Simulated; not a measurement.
## What ZrCu (Pm-3m) distorts into

Aim: this structure of ZrCu (Pm-3m) is to be tested for unstable modes, and one is followed downhill.

Main program and level: unnamed code; DFT PBEsol, scalar-relativistic, plane waves, PAW; PAW set soft_1.

## 1. Starting point

Symmetry: Pm-3m, No. 221, cubic system. Conventional cell: a = 3.225 Å, b = 3.225 Å, c = 3.225 Å, α = 90.00°, β = 90.00°, γ = 90.00°. Nearest to Zr lie 8 Cu at 2.79 Å. Nearest to Cu lie 8 Zr at 2.79 Å. Farther neighbours are not listed.

## 2. The dispersion

The cell comes from relaxations at this level that are not shown. Stability and thermal properties need the whole zone. Linear response on a 4×4×4 q mesh gives force constants as far as a supercell of that size would.

input.yaml reads:

```yaml
crystal:
  lattice:
    - [3.2250666623, 0.0, 0.0]
    - [0.0, 3.2250666623, 0.0]
    - [0.0, 0.0, 3.2250666623]
  atoms:
    - { symbol: Zr, position: [0.5, 0.5, 0.5] }
    - { symbol: Cu, position: [0.0, 0.0, 0.0] }
kpoints:
  mp_grid: { grid: [16, 16, 16] }
hamiltonian:
  xc: pbesol
  pseudopotentials: { kind: paw, paw: { folder: soft_1 }, xc_functional: pbe }
scf:
  occupations: { method: methfessel_paxton, width: 0.2 }
output:
  eigenvalues: true
phonons:
  method: dfpt
  qmesh: [4, 4, 4]
  temperatures: { t_max: 1000, t_step: 50 }
  qpath:
    path:
      - [[0.0, 0.0, 0.0], [0.0, 0.5, 0.0], [0.5, 0.5, 0.0], [0.0, 0.0, 0.0], [0.5, 0.5, 0.5], [0.0, 0.5, 0.0]]
      - [[0.5, 0.5, 0.5], [0.5, 0.5, 0.0]]
    npoints: 10
```

The run is started by

```console
$ dft run input.yaml --threads 4 --pin off --max-ram 10240MiB --backend cpu --events-out ev --progress --plain --runs-dir out
```

Numbers of over 12 decimals in the logs are rounded to 6 here.

Log:

```text
Engine: dft, aarch64-unknown-linux-gnu
Pseudopotentials: kind: paw
Pseudopotential: Zr, paw, valence charge 12, recommended cutoff 420 eV (normal), soft_1/Zr.paw
Pseudopotential: Cu, paw, valence charge 19, recommended cutoff 420 eV (normal), soft_1/Cu.paw
Functional definition: PBEsol
  exchange = pbesol_x
  correlation = pbesol_c
Crystal: 2 atoms, lattice volume = 33.544 Å³
Basis set: ecut = 420 eV, 691 PW (Γ), exchange–correlation on 48×48×48 points (8 copies of the dense FFT grid, shifted against one another)
Bands: 20, of which v1, the nominal top of the filled ones, is band 16 counted from 1 (15 counted from 0)
Symmetry: 48 space group operations
k-points: 165 of 4096
Non-local potential: Zr, projectors of the file, l = 0: 3, l = 1: 2, l = 2: 2, l = 3: 1
Non-local potential: Cu, projectors of the file, l = 0: 3, l = 1: 2, l = 2: 3, l = 3: 1
PAW form: soft (Blöchl's): semilocal exchange-correlation on the pseudo side does not see the compensation charge
PAW frozen core: Zr, regenerated for the run's functional, and the local potential with it (the file was generated under x = pbe(κ = 0.804, μ = 0.219515), c = pbe(β = 0.066725))
PAW frozen core: Cu, regenerated for the run's functional, and the local potential with it (the file was generated under x = pbe(κ = 0.804, μ = 0.219515), c = pbe(β = 0.066725))
PAW one-centre angular grid: Zr, 590 points (default); XC on 64 Gauss nodes
PAW one-centre angular grid: Cu, 590 points (default); XC on 64 Gauss nodes
Initial density: superposition of atomic densities (chi_scale 0.1, normalization cell, long waves kept (reshape's long-wave potential 0.00 eV rms))
Initial wavefunctions: pseudopotential atomic-orbital guess
Functional: x = pbesol(κ = 0.804, μ = 0.123457), c = pbesol(β = 0.046)
SCF iter   1: F=—  HF=-10729.455052 eV  |F-HF|=—  |Δ(HF+E_count)|=         —  Δρ=9.41e-1  dr2=2.43e2  ethr=3.10e-3  ⟨swp⟩=4.2  Hψ=12242  notcnv=0
preconditioner: auto → none  [metal: Δε(μ)=0.003 eV  Ē_g=4.507 eV  σ=0.200 eV  W_gap=0.01  n_scr=6 (ndim 8)  ℏωp=24.8 eV  f_vac=0.000  D(μ)=7.49/eV (n_scr^D=146)  sad-step TF]
SCF iter   2: F=—  HF=-10721.249547 eV  |F-HF|=—  |Δ(HF+E_count)|=    8.21e0  S|Δr|=    0.00e0  Δρ=4.62e-1  dr2=6.39e1  ethr=3.10e-3  ⟨swp⟩=2.0  Hψ=7920  notcnv=0
SCF iter   3: F=—  HF=-10718.285585 eV  |F-HF|=—  |Δ(HF+E_count)|=    2.96e0  S|Δr|=    0.00e0  Δρ=1.54e-1  dr2=6.86e0  ethr=3.10e-3  ⟨swp⟩=2.1  Hψ=6333  notcnv=0
SCF iter   4: F=—  HF=-10717.855690 eV  |F-HF|=—  |Δ(HF+E_count)|=   4.30e-1  S|Δr|=    0.00e0  Δρ=7.00e-2  dr2=1.60e0  ethr=3.10e-3  ⟨swp⟩=1.9  Hψ=5035  notcnv=0
SCF iter   5: F=—  HF=-10717.665877 eV  |F-HF|=—  |Δ(HF+E_count)|=   1.90e-1  S|Δr|=    0.00e0  Δρ=1.54e-2  dr2=4.29e-2  ethr=3.10e-3  ⟨swp⟩=2.2  Hψ=4909  notcnv=0
SCF iter   6: F=—  HF=-10717.670944 eV  |F-HF|=—  |Δ(HF+E_count)|=   5.07e-3  S|Δr|=    0.00e0  Δρ=1.15e-2  dr2=4.41e-2  ethr=1.38e-4  ⟨swp⟩=1.6  Hψ=5256  notcnv=0
SCF iter   7: F=—  HF=-10717.664928 eV  |F-HF|=—  |Δ(HF+E_count)|=   6.02e-3  S|Δr|=    0.00e0  Δρ=1.97e-3  dr2=1.08e-3  ethr=1.38e-4  ⟨swp⟩=1.4  Hψ=3397  notcnv=0
SCF iter   8: F=—  HF=-10717.664839 eV  |F-HF|=—  |Δ(HF+E_count)|=   8.89e-5  S|Δr|=    0.00e0  Δρ=3.81e-4  dr2=3.65e-5  ethr=3.49e-6  ⟨swp⟩=2.2  Hψ=4267  notcnv=0
SCF iter   9: F=—  HF=-10717.664836 eV  |F-HF|=—  |Δ(HF+E_count)|=   3.36e-6  S|Δr|=    0.00e0  Δρ=9.35e-5  dr2=2.72e-6  ethr=1.18e-7  ⟨swp⟩=1.5  Hψ=3525  notcnv=0
SCF iter  10: F=—  HF=-10717.664836 eV  |F-HF|=—  |Δ(HF+E_count)|=   8.83e-8  S|Δr|=    0.00e0  Δρ=4.76e-5  dr2=6.57e-7  ethr=8.78e-9  ⟨swp⟩=1.5  Hψ=3464  notcnv=0
SCF iter  11: F=—  HF=-10717.664836 eV  |F-HF|=—  |Δ(HF+E_count)|=   8.21e-8  S|Δr|=    0.00e0  Δρ=1.75e-6  dr2=7.48e-10  ethr=2.12e-9  ⟨swp⟩=2.1  Hψ=4222  notcnv=0
SCF iter  12: F=-10717.664836 eV  HF=-10717.664836 eV  |F-HF|=1.82e-12  |Δ(HF+E_count)|=  6.18e-11  S|Δr|=    0.00e0  Δρ=2.02e-7  dr2=3.94e-12  ethr=1.00e-12  ⟨swp⟩=4.2  Hψ=16510  notcnv=0
SCF 1 converged in 12 iterations: F = -10717.664836 eV  dr2 = 3.94e-12
  greatest PAW one-centre occupation: 1.000 electrons in one spin orbital (limit 2), on the Cu atom at site 1 (counted from 0), in its partial waves of l = 0
phonons: the bands overlap, so this run is a metal and interpolates without the dipole-dipole term. If the crystal is really an insulator or semiconductor, its LO-TO splitting is missing
NSCF: frozen V_eff on 165 k-points
NSCF: frozen V_eff on 405 k-points
DFPT response loops at q = (0, 0, 0) (fractional): preconditioner auto → Kerker (q_TF=auto, 2.693 Å⁻¹) (partly filled bands, converged f_vac=0.000); β = 1.00, the filter's whole step (`scf.mixing.beta` (0.50) is not read by the response loops under this deck's `scf.mixing.preconditioner`; to damp them name `kerker` or `kerker_dos`, under which they read `scf.mixing.beta`, and type it under 1.00, their step now; both keys bind the ground state too); Broyden in place of MSR1
NSCF: frozen V_eff on 2592 k-points
DFPT response loops at q = (0, 0, 0.25) (fractional): mixed as the last ones told, above
NSCF: frozen V_eff on 1458 k-points
DFPT response loops at q = (0, 0, -0.5) (fractional): mixed as the last ones told, above
NSCF: frozen V_eff on 4608 k-points
DFPT response loops at q = (0, 0.25, 0.25) (fractional): mixed as the last ones told, above
NSCF: frozen V_eff on 2592 k-points
DFPT response loops at q = (0, 0.25, -0.5) (fractional): mixed as the last ones told, above
NSCF: frozen V_eff on 1458 k-points
DFPT response loops at q = (0, -0.5, -0.5) (fractional): mixed as the last ones told, above
NSCF: frozen V_eff on 4352 k-points
DFPT response loops at q = (0.25, 0.25, 0.25) (fractional): mixed as the last ones told, above
NSCF: frozen V_eff on 4608 k-points
DFPT response loops at q = (0.25, 0.25, -0.5) (fractional): mixed as the last ones told, above
NSCF: frozen V_eff on 2592 k-points
DFPT response loops at q = (0.25, -0.5, -0.5) (fractional): mixed as the last ones told, above
NSCF: frozen V_eff on 810 k-points
DFPT response loops at q = (-0.5, -0.5, -0.5) (fractional): mixed as the last ones told, above
SCF converged after 12 iterations
Stability not checked: this state was not tested for a lower state beside it, because cold or Methfessel-Paxton smearing, or corrected tetrahedra, fill the levels in a way that the test cannot read (fill_not_monotonic; see scf.lower_state_search)
Free energy (F): -10717.664836 eV
Harris-Foulkes:  -10717.664836 eV  (|F-HF|=1.82e-12)
Internal energy: -10717.657739 eV  (E = F + TS)
E sigma→0 (E₀):  -10717.663062 eV
Entropy (-TS):   -0.007097 eV (-3.549 meV/atom)
Fermi energy:    15.437585 eV
--- Per-component energies (eV) ---
  E_band       = -469.980379
  E_kinetic    = 580.709891
  E_local      = -5765.898286  (includes V_loc(G=0)·N_el)
  E_nonlocal   = 964.303185
  E_hartree    = 2428.606819
  E_xc         = -223.151149
  E_vxc        = -272.475721  (∫ρ·V_xc dr)
  E_paw        = -4687.486826  (= ΣΔE_a)
  E_vpaw       = -833.834071  (= ΣTr[D̂ρ^β])
  E_aug_tail   = 0.000920  (compensation charges beyond the density's cutoff)
  E_ewald      = -4015.114217
  E_core_change = 0.371924  (= ΣΔE_core)
  E_smearing   = -0.007097  (= −TS)
  E_closure    = 0.000000  (closes the sum)
  Σ components = -10717.664836   (vs F -10717.664836, Δ=0.00e0)
--- Band table (eV; the first three rows and the last of 165) ---
  k-point 0: bands = [... 12 lower, 12.3496, 12.3496, 15.3528, 15.3528, 19.5600, 19.5600, 19.5600, 22.4322]
  k-point 1: bands = [... 12 lower, 12.3470, 12.3549, 15.3359, 15.3715, 19.3100, 19.3100, 19.5549, 22.1729]
  k-point 2: bands = [... 12 lower, 12.3402, 12.3700, 15.2859, 15.4087, 18.7633, 18.7633, 19.5403, 21.5635]
  k-point 164: bands = [... 12 lower, 12.8185, 12.9126, 12.9126, 12.9126, 18.0806, 21.0036, 21.0036, 22.7431]
--- Phonons (Γ-DFPT): 2 representative perturbations + reference (Σ response iterations 7) ---
  ASR residual: 9.765e-5 → 0.000e0 eV/Å²; symmetrization residual: 3.199e-6 eV/Å²
  ASR residual per site (eV/Å²): 8.71e-5 9.76e-5
  Γ frequencies (cm⁻¹): 0.00 0.00 0.00 159.19 159.19 159.19
--- Phonons (arbitrary-q DFPT): 10 irreducible q on the 4×4×4 mesh ---
  q = [0.0000, 0.0000, 0.0000] (star 1, of the zone-centre solve; hermiticity 1.83e-6, symmetrization 7.44e-13): -0.00 -0.00 0.00 159.19 159.19 159.19
  q = [0.0000, 0.0000, 0.2500] (star 6, 4 solved perturbations in 4032 linear systems a pass and spin channel, the states on 1296 of 4096 k-point pairs; hermiticity 1.47e-6, symmetrization 2.12e-13): 60.52 60.52 92.40 151.67 151.67 157.31
  q = [0.0000, 0.0000, -0.5000] (star 3, 4 solved perturbations in 2268 linear systems a pass and spin channel, the states on 729 of 4096 k-point pairs; hermiticity 4.55e-14, symmetrization 7.72e-13): 93.15 118.67 118.67 123.73 123.73 196.88
  q = [0.0000, 0.2500, 0.2500] (star 12, 4 solved perturbations in 7056 linear systems a pass and spin channel, the states on 2304 of 4096 k-point pairs; hermiticity 1.28e-6, symmetrization 8.62e-14): -23.00 74.77 106.67 140.54 154.96 176.79
  q = [0.0000, 0.2500, -0.5000] (star 12, 6 solved perturbations on 1296 of 4096 k-point pairs; hermiticity 1.02e-7, symmetrization 8.90e-14): -51.76 84.45 105.65 122.05 176.26 203.02
  q = [0.0000, -0.5000, -0.5000] (star 3, 4 solved perturbations in 2268 linear systems a pass and spin channel, the states on 729 of 4096 k-point pairs; hermiticity 3.39e-7, symmetrization 3.43e-14): -60.19 -60.19 99.08 113.86 197.71 197.71
  q = [0.2500, 0.2500, 0.2500] (star 8, 2 solved perturbations on 2176 of 4096 k-point pairs; hermiticity 4.90e-7, symmetrization 3.44e-13): 65.94 69.69 69.69 169.55 169.55 169.71
  q = [0.2500, 0.2500, -0.5000] (star 12, 4 solved perturbations in 7056 linear systems a pass and spin channel, the states on 2304 of 4096 k-point pairs; hermiticity 2.06e-7, symmetrization 8.98e-14): -50.82 88.29 116.71 154.37 173.35 201.09
  q = [0.2500, -0.5000, -0.5000] (star 6, 4 solved perturbations in 4032 linear systems a pass and spin channel, the states on 1296 of 4096 k-point pairs; hermiticity 2.12e-7, symmetrization 2.44e-13): 57.29 57.29 117.67 142.33 201.65 201.65
  q = [-0.5000, -0.5000, -0.5000] (star 1, 2 solved perturbations on 405 of 4096 k-point pairs; hermiticity 5.03e-14, symmetrization 1.15e-12): 102.44 102.44 102.44 202.92 202.92 202.92
  sum rule: each row above includes the acoustic sum rule's correction from the zone centre's row sums; it moved no ω² by more than (0.65 cm⁻¹)²
  mesh force constants: q→R imaginary residual 2.21e-18; ASR residual 9.765e-5 → 0.000e0 eV/Å²; symmetrization residual 3.109e-15 eV/Å²
  interpolated dispersion: 62 rows × 6 modes
  density of states and harmonic sums: on the 20×20×20 q-mesh, interpolated from the force constants of a 4×4×4 supercell (no non-analytic term)
  largest difference from the sums on the solved wave vectors: F 6.00e-2 eV, S 7.10e-5 and C_V 1.39e-5 eV/K
  zero-point energy: 0.043169 eV/cell   skipped modes (ω ≤ 0): 159, of them read as no rigid motion or as one in doubt: 156 (5.753e-1 modes/cell left out, lowest -61.82 cm⁻¹)   left out of the sums: 9.59e-2 of the cell's modes: C_V's classical limit lies that fraction below 3 k_B per atom; for a crystal, a wire or a layer, F and S can be off by more, and a phonons.interpolated_qmesh denser along its periods is the remedy for the sampling
```

Run time: 11 min. Hardware: 4 threads of Arm Neoverse V1, shared host; peak memory 3.8 GiB; 43 min of CPU time.

This step gave:

```yaml
volume_per_atom: 16.77 Å³
gap_on_the_k_mesh: 0 eV
sum_rule_residual_before_enforcement: 9.76e-5 eV/Å²
lowest_frequency_on_the_path: -61.82 cm⁻¹
point_group: m-3m
highest_frequency_on_the_path_or_at_a_solved_wavevector: 203.0 cm⁻¹
highest_optical_mode_at_the_zone_centre_no_lo_to_term: 159.2 cm⁻¹
lowest_optical_zone_centre_mode: 159.2 cm⁻¹
lowest_mode_on_the_q_mesh_acoustic_modes_at_gamma_apart: -60.19 cm⁻¹
```

Frequencies (cm⁻¹) solved at each irreducible wavevector; negative means imaginary. Frequencies by wavevector, by row:

| q in reciprocal lattice units | star | mode 1 | mode 2 | mode 3 | mode 4 | mode 5 | mode 6 |
| --- | --- | --- | --- | --- | --- | --- | --- |
| 0 0 0 | 1 | 0 | 0 | 0 | 159.2 | 159.2 | 159.2 |
| 0 0 0.25 | 6 | 60.5 | 60.5 | 92.4 | 151.7 | 151.7 | 157.3 |
| 0 0 -0.5 | 3 | 93.2 | 118.7 | 118.7 | 123.7 | 123.7 | 196.9 |
| 0 0.25 0.25 | 12 | -23 | 74.8 | 106.7 | 140.5 | 155 | 176.8 |
| 0 0.25 -0.5 | 12 | -51.8 | 84.5 | 105.7 | 122 | 176.3 | 203 |
| 0 -0.5 -0.5 | 3 | -60.2 | -60.2 | 99.1 | 113.9 | 197.7 | 197.7 |
| 0.25 0.25 0.25 | 8 | 65.9 | 69.7 | 69.7 | 169.6 | 169.6 | 169.7 |
| 0.25 0.25 -0.5 | 12 | -50.8 | 88.3 | 116.7 | 154.4 | 173.3 | 201.1 |
| 0.25 -0.5 -0.5 | 6 | 57.3 | 57.3 | 117.7 | 142.3 | 201.7 | 201.7 |
| -0.5 -0.5 -0.5 | 1 | 102.4 | 102.4 | 102.4 | 202.9 | 202.9 | 202.9 |

Interpolated from a 4×4×4 q mesh. The phonon branches at the labelled points (cm⁻¹):

```
    point  branch 1  branch 2  branch 3  branch 4  branch 5  branch 6
        Γ         0         0         0       159       159       159
  halfway        60        60        92       152       152       157
        X        93       119       119       124       124       197
  halfway       -52        84       106       122       176       203
        M       -60       -60        99       114       198       198
  halfway       -23        75       107       140       155       177
        Γ         0         0         0       159       159       159
  halfway        66        70        70       170       170       170
        R       102       102       102       203       203       203
  halfway       -51        88       117       154       173       201
        X        93       119       119       124       124       197
jump to R       102       102       102       203       203       203
  halfway        57        57       118       142       202       202
        M       -60       -60        99       114       198       198
```

The phonon branches as a text plot (rows in cm⁻¹):

```
    197 |      ***********                  *********************
    186 |           **    ***            ****    **
    175 |     *            ***           **       ***      *
    164 |*   *     *          ***********          * **     *
    153 |*****    *          * *** *   *            *  *
    142 |     *              ***    *                *       *
    131 |      * *         ** *                       * *
    120 |       ******* ***   *      **             ******  ****
    109 |      *  **   *     *                   ***  **   *  ***
     98 |    ****  ********    *       *   *******   *   **     *
     87 |   * *            **       *    **      ****      *
     76 |    *   *           *              *               *
     65 |   *       *         * *       *  *      *     *
     54 |  *              *            * **                  *
     43 | *                    *   *
     32 |  *         *          **   **
     21 |**       *              *  *              *   *
     10 |*                         *
     -1 |                         *
    -12 |                       **
    -23 |                *   ***                              *
    -34 |          *  *    **
    -45 |                **                                    *
    -56 |           *****                           ***         *
         Γ      X      M          Γ            R        X|R     M
```

Symmetry leaves 10 wavevectors to solve. The lowest mode among them, the acoustic zeros apart, lies at q = (0, -0.5, -0.5) and is imaginary, 60.2i cm⁻¹, so the energy falls along it.

## 3. The mode frozen in, largest atomic shift 0 Å

The mode followed lies at q = (0, 0.25, -0.5) with frequency 51.8i cm⁻¹, one of the unstable modes though not the softest. At small amplitude the distorted cell has space group no. 65 by a symmetry search on the positions. The undistorted cell that holds it gives the zero of energy on the same k mesh.

System of this step: ZrCu. It takes space group Pm-3m (No. 221, cubic). Conventional cell: a = 3.225 Å, b = 3.225 Å, c = 3.225 Å, α = 90.00°, β = 90.00°, γ = 90.00°. Nearest to Zr lie 8 Cu at 2.79 Å. Nearest to Cu lie 8 Zr at 2.79 Å. Farther neighbours are not listed.

input.yaml, the sections that differ from step 2:

```yaml
crystal:
  lattice:
    - [-3.2250666623, 0.0, 0.0]
    - [0.0, 0.0, -6.4501333247]
    - [0.0, -6.4501333247, -3.2250666623]
  atoms:
    - { symbol: Zr, position: [0.5, 0.625, 0.25] }
    - { symbol: Zr, position: [0.5, 0.125, 0.25] }
    - { symbol: Zr, position: [0.5, 0.375, 0.75] }
    - { symbol: Zr, position: [0.5, 0.875, 0.75] }
    - { symbol: Cu, position: [0.0, 0.5, 0.0] }
    - { symbol: Cu, position: [0.0, 0.0, 0.0] }
    - { symbol: Cu, position: [0.0, 0.25, 0.5] }
    - { symbol: Cu, position: [0.0, 0.75, 0.5] }
kpoints:
  mp_grid: { grid: [12, 6, 6] }
output:
  forces: true
  stress: true
  eigenvalues: true
# hamiltonian, scf: as in step 2
# phonons: removed
```

Log:

```text
[...]
Crystal: 8 atoms, lattice volume = 134.176 Å³
Basis set: ecut = 420 eV, 2649 PW (Γ), exchange–correlation on 48×90×100 points (8 copies of the dense FFT grid, shifted against one another)
Bands: 75, of which v1, the nominal top of the filled ones, is band 62 counted from 1 (61 counted from 0)
Symmetry: 32 space group operations
[...]
k-points: 91 of 432
[...]
k-point 0: bands = [... 58 lower, 13.5707, 14.7689, 15.3525, 15.3530, 15.8132, 15.8132, 16.4848, 16.4848, ... 9 higher]
  k-point 1: bands = [... 58 lower, 14.4248, 14.8208, 15.2954, 15.3230, 15.3836, 16.2754, 16.3440, 16.5341, ... 9 higher]
  k-point 2: bands = [... 58 lower, 14.9109, 14.9499, 15.2360, 15.2923, 15.4145, 16.1713, 16.3998, 16.5125, ... 9 higher]
  k-point 90: bands = [... 58 lower, 13.8600, 14.1087, 14.1695, 14.7276, 15.1257, 15.8439, 16.3187, 16.5960, ... 9 higher]
[key lines of the parts left out:]
SCF converged after 11 iterations
Free energy (F): -42870.666637 eV
Fermi energy:    15.430258 eV
P = ⅓ Tr σ = -0.0338 GPa (-0.338 kbar)
```

Run time: 18 s. Hardware: 4 threads; peak memory 0.99 GiB.

Numbers from this step:

| Quantity | Value |
| --- | --- |
| pressure | -0.03380 GPa |
| energy from the undistorted cell | 0 meV/atom |

The run ends at a pressure of -0.03 GPa.

## 4. The mode frozen in, largest atomic shift 0.14 Å

The atoms are moved along the unstable eigenvector, the largest shift by 0.14 Å, with the cell fixed.

input.yaml, the sections that differ from step 3:

```yaml
crystal:
  lattice:
    - [-3.2250666623, 0.0, 0.0]
    - [0.0, 0.0, -6.4501333247]
    - [0.0, -6.4501333247, -3.2250666623]
  atoms:
    - { symbol: Zr, position: [0.5, 0.6212539484, 0.2574921033] }
    - { symbol: Zr, position: [0.5, 0.1287460516, 0.2425078967] }
    - { symbol: Zr, position: [0.5, 0.3712539484, 0.7574921033] }
    - { symbol: Zr, position: [0.5, 0.8787460516, 0.7425078967] }
    - { symbol: Cu, position: [0.0, 0.5217049777, 0.0] }
    - { symbol: Cu, position: [0.0, -0.0217049777, 0.0] }
    - { symbol: Cu, position: [0.0, 0.25, 0.5] }
    - { symbol: Cu, position: [0.0, 0.75, 0.5] }
# kpoints, hamiltonian, scf, output: as in step 3
```

Log:

```text
[...]
Crystal: 8 atoms, lattice volume = 134.176 Å³
Basis set: ecut = 420 eV, 2649 PW (Γ), exchange–correlation on 48×90×100 points (8 copies of the dense FFT grid, shifted against one another)
Bands: 75, of which v1, the nominal top of the filled ones, is band 62 counted from 1 (61 counted from 0)
Symmetry: 8 space group operations
[...]
k-points: 91 of 432
[...]
k-point 0: bands = [... 58 lower, 13.6575, 14.7956, 15.3188, 15.3298, 15.8047, 15.8516, 16.3789, 16.4886, ... 9 higher]
  k-point 1: bands = [... 58 lower, 14.4337, 14.8421, 15.2469, 15.2985, 15.4343, 16.2782, 16.2913, 16.5337, ... 9 higher]
  k-point 2: bands = [... 58 lower, 14.9048, 14.9632, 15.2146, 15.2938, 15.4332, 16.1381, 16.4015, 16.5222, ... 9 higher]
  k-point 90: bands = [... 58 lower, 13.8810, 14.0910, 14.1678, 14.7077, 15.1182, 15.8348, 16.3371, 16.6252, ... 9 higher]
[key lines of the parts left out:]
SCF converged after 13 iterations
Free energy (F): -42870.677189 eV
Fermi energy:    15.426571 eV
P = ⅓ Tr σ = -0.0317 GPa (-0.317 kbar)
```

Wall time 21 s (4 threads); peak memory 1 GiB.

This step gave:

```
pressure                         : -0.03168 GPa
energy from the undistorted cell : -1.494 meV/atom
```

The energy, extrapolated to zero smearing, is -1.49 meV/atom against the undistorted cell.

The run ends at a pressure of -0.03 GPa, with forces up to 0.045 eV/Å.

(Part 1 of 3 ends here.)

[Logs are printed without paths, hosts, clocks, repeated set-up lines and the standing remarks that a program may print on its own settings, such as how far it seeks lower states.]

[Hosts, paths, dates, database ids (printed as entryN), source tags and the programs' standing remarks are cut or masked in the printed files.]
